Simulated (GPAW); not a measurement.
# Dielectric function and optical constants of TlBr, part 2 of 2

Wanted: where TlBr starts to absorb, how strongly, and its refractive index.

GPAW 26.7.0; DFT, LDA, plane-wave PAW (GPAW data sets), scalar-relativistic, RPA, optical limit.

So far. Step 2 (Ground state): There is a gap, 1.63 eV on this mesh (points off the mesh can give less), so no carriers' term is needed.

**4. Dielectric function, RPA (continued)**

The Im ε, E ∥ x has structure finer than the step of the table below, so its rows give means over 0.5 eV, whole bins alone (the curve runs from 0 to 19.9 eV). Peaks (eV: height): 3.68: 8.50, 4.84: 12.4, 9.75: 2.72.

Values under the direct gap are tails of Lorentzian lines. Im ε, E ∥ x against photon energy; means over each step:

photon energy (eV), Im ε, E ∥ x and a bar:
```
      0.5        0.0 
      1.0        0.1 
      1.5        0.4 #
      2.0        0.7 ##
      2.5        2.2 #######
      3.0        3.0 #########
      3.5        5.3 ################
      4.0        6.9 #####################
      4.5        9.9 ##############################
      5.0        9.4 #############################
      5.5        6.0 ##################
      6.0        4.7 ##############
      6.5        3.8 ############
      7.0        3.2 ##########
      7.5        2.0 ######
      8.0        1.3 ####
      8.5        2.0 ######
      9.0        2.1 ######
      9.5        2.2 #######
     10.0        1.8 #####
     10.5        1.2 ####
     11.0        1.1 ###
     11.5        1.3 ####
     12.0        1.0 ###
     12.5        0.9 ###
     13.0        1.0 ###
     13.5        1.4 ####
     14.0        1.1 ###
     14.5        1.1 ###
     15.0        1.0 ###
     15.5        1.0 ###
     16.0        1.2 ####
     16.5        1.0 ###
     17.0        0.5 ##
     17.5        0.4 #
     18.0        0.4 #
     18.5        0.4 #
     19.0        0.4 #
     19.5        0.4 #
```

Re ε, E ∥ x against photon energy:

| photon energy (eV) | Re ε, E ∥ x |
| --- | --- |
| 0.0 | 6.04 |
| 0.5 | 6.11 |
| 1.0 | 6.37 |
| 1.5 | 7.01 |
| 2.0 | 7.63 |
| 2.5 | 8.55 |
| 3.0 | 7.33 |
| 3.5 | 10.7 |
| 4.0 | 7.08 |
| 4.5 | 5.48 |
| 5.0 | -1.03 |
| 5.5 | -1.77 |
| 6.0 | -1.08 |
| 6.5 | -0.295 |
| 7.0 | -0.748 |
| 7.5 | -1.07 |
| 8.0 | 0.294 |
| 8.5 | 0.735 |
| 9.0 | 0.398 |
| 9.5 | 0.156 |
| 10.0 | -0.673 |
| 10.5 | 0.145 |
| 11.0 | 0.110 |
| 11.5 | 0.553 |
| 12.0 | 0.256 |
| 12.5 | 0.600 |
| 13.0 | 0.694 |
| 13.5 | 0.558 |
| 14.0 | 0.307 |
| 14.5 | 0.402 |
| 15.0 | 0.412 |
| 15.5 | 0.512 |
| 16.0 | 0.439 |
| 16.5 | -0.223 |
| 17.0 | 0.0440 |
| 17.5 | 0.166 |
| 18.0 | 0.425 |
| 18.5 | 0.439 |
| 19.0 | 0.526 |
| 19.5 | 0.483 |

Refractive index n and extinction k against photon energy:

| photon energy (eV) | n | k |
| --- | --- | --- |
| 0.0 | 2.46 | 0 |
| 0.5 | 2.47 | 0.00618 |
| 1.0 | 2.52 | 0.0152 |
| 1.5 | 2.65 | 0.0679 |
| 2.0 | 2.76 | 0.0841 |
| 2.5 | 2.94 | 0.338 |
| 3.0 | 2.75 | 0.488 |
| 3.5 | 3.35 | 0.716 |
| 4.0 | 2.85 | 1.03 |
| 4.5 | 2.92 | 1.75 |
| 5.0 | 1.94 | 2.19 |
| 5.5 | 1.40 | 1.93 |
| 6.0 | 1.36 | 1.71 |
| 6.5 | 1.31 | 1.42 |
| 7.0 | 1.07 | 1.38 |
| 7.5 | 0.789 | 1.30 |
| 8.0 | 0.867 | 0.678 |
| 8.5 | 1.20 | 0.840 |
| 9.0 | 1.11 | 0.913 |
| 9.5 | 1.00 | 0.923 |
| 10.0 | 0.734 | 1.10 |
| 10.5 | 0.817 | 0.723 |
| 11.0 | 0.772 | 0.697 |
| 11.5 | 0.996 | 0.662 |
| 12.0 | 0.754 | 0.559 |
| 12.5 | 0.920 | 0.498 |
| 13.0 | 0.978 | 0.511 |
| 13.5 | 1.05 | 0.738 |
| 14.0 | 0.837 | 0.627 |
| 14.5 | 0.893 | 0.629 |
| 15.0 | 0.862 | 0.576 |
| 15.5 | 0.893 | 0.534 |
| 16.0 | 0.927 | 0.649 |
| 16.5 | 0.642 | 0.799 |
| 17.0 | 0.529 | 0.485 |
| 17.5 | 0.558 | 0.381 |
| 18.0 | 0.725 | 0.317 |
| 18.5 | 0.734 | 0.316 |
| 19.0 | 0.771 | 0.261 |
| 19.5 | 0.745 | 0.269 |

The loss function −Im 1/ε at q → 0, E ∥ x has structure finer than the step of the table below, so its rows give means over 0.5 eV, whole bins alone (the curve runs from 0 to 19.9 eV). Peaks (eV: height): 7.91: 0.941, 11.10: 0.947, 11.94: 1.11, 17.07: 2.00, 17.50: 2.04.

Values under the direct gap are tails of Lorentzian lines. The loss function −Im 1/ε at q → 0, E ∥ x by energy loss; means over each step:

| energy loss (eV) | loss function −Im 1/ε at q → 0, E ∥ x |
| --- | --- |
| 0.5 | 8.3e-4 |
| 1.0 | 0.00196 |
| 1.5 | 0.00822 |
| 2.0 | 0.0108 |
| 2.5 | 0.0300 |
| 3.0 | 0.0433 |
| 3.5 | 0.0425 |
| 4.0 | 0.0719 |
| 4.5 | 0.0770 |
| 5.0 | 0.109 |
| 5.5 | 0.165 |
| 6.0 | 0.205 |
| 6.5 | 0.255 |
| 7.0 | 0.279 |
| 7.5 | 0.397 |
| 8.0 | 0.713 |
| 8.5 | 0.460 |
| 9.0 | 0.459 |
| 9.5 | 0.447 |
| 10.0 | 0.545 |
| 10.5 | 0.815 |
| 11.0 | 0.877 |
| 11.5 | 0.714 |
| 12.0 | 0.951 |
| 12.5 | 0.799 |
| 13.0 | 0.670 |
| 13.5 | 0.612 |
| 14.0 | 0.847 |
| 14.5 | 0.791 |
| 15.0 | 0.861 |
| 15.5 | 0.800 |
| 16.0 | 0.728 |
| 16.5 | 1.01 |
| 17.0 | 1.77 |
| 17.5 | 1.80 |
| 18.0 | 1.22 |
| 18.5 | 1.14 |
| 19.0 | 0.966 |
| 19.5 | 0.974 |

The reflectivity at normal incidence, E ∥ x has structure finer than the step of the table below, so its rows give means over 1 eV, whole bins alone (the curve runs from 0 to 19.9 eV). Peaks (eV: height): 3.6: 34.1, 4.9: 45.7, 5.4: 43.6, 6.9: 36.9, 7.3: 38.5, 10.0: 31.4, 16.5: 24.6.

Reflectivity at normal incidence, E ∥ x against photon energy; means over each step:

photon energy (eV), reflectivity at normal incidence, E ∥ x (%) and a bar from the least value:
```
        1       18.9 ############
        2       22.0 ###############
        3       25.3 #################
        4       32.1 #######################
        5       40.7 ##############################
        6       34.4 #########################
        7       34.1 #########################
        8       20.4 #############
        9       17.0 ##########
       10       22.9 ###############
       11       13.1 #######
       12       11.3 ######
       13        7.1 ##
       14       10.7 #####
       15        9.1 ####
       16       12.1 ######
       17       17.4 ###########
       18        6.8 ##
       19        4.5
```

Optical constants at common wavelengths, from n + ik = √ε:

| wavelength (nm) | n | k | R (%) | 1/α |
| --- | --- | --- | --- | --- |
| 1550 | 2.50 | 0.011 | 18.3 | 11 µm |
| 800 | 2.66 | 0.096 | 20.6 | 661 nm |
| 633 | 2.73 | 0.075 | 21.6 | 674 nm |
| 532 | 2.86 | 0.251 | 23.6 | 169 nm |
| 450 | 2.85 | 0.537 | 24.5 | 67 nm |
| 308 | 2.90 | 1.032 | 28.8 | 24 nm |
| 193 | 1.25 | 1.446 | 30.0 | 11 nm |

Below the direct gap, k and the depth come from the tails of the Lorentzian lines, not from transitions.

**5. What came out**

| Item | Value |
| --- | --- |
| electronic dielectric constant ε∞, mean over x, y and z (by symmetry where fewer were run) (RPA) | 6.04 |
| main peak of Im epsilon, first axis | 4.82 eV |

At this level (LDA, RPA) TlBr has ε∞ = 6.04 and n = 2.50 at 1550 nm, and Im ε peaks at 4.8 eV. On the mesh the gap is 1.63 eV and the least direct gap 1.63 eV. Local fields change the static value along x from 6.96 to 6.04 (-13 %). Distinct maxima of Im ε, read by a parabola through the highest points, lie at 3.68 eV (8.5), 4.82 eV (12), 5.81 eV (5.4) and 6.61 eV (4.1). Excitons and phonon-assisted transitions are missing; LDA gaps are as a rule too small, which pulls the onset down and ε∞ up, while the missing spin-orbit coupling works the other way with such heavy atoms. Spin-orbit coupling is left out although heavy atoms are present. The sum runs over mesh points, so small or evenly spaced maxima can still be ripples of the mesh.

Wall times of the underlying runs (GPAW, LDA, TlBr, 2 atoms, cutoff 450 eV), all on 1 thread of Arm Neoverse V2, shared host:

| run | k-mesh | local-field cutoff | wall time |
| --- | --- | --- | --- |
| SCF | 6×6×6 | – | 3.9 s |
| states at fixed density | 10×10×10 | – | 57 s |
| dielectric function | 10×10×10 | 80 eV | 8.7 s |

Each time is that of one step. Some steps read the files of earlier runs, which need not all be listed here.

[Machine, clock and banner lines and Python warnings are left out of the logs.]

[Logs are printed without paths, hosts, clocks, repeated set-up lines and the standing remarks that a program may print on its own settings, such as how far it seeks lower states.]

[Hosts, paths, dates, database ids (printed as entryN), source tags and the programs' standing remarks are cut or masked in the printed files.]
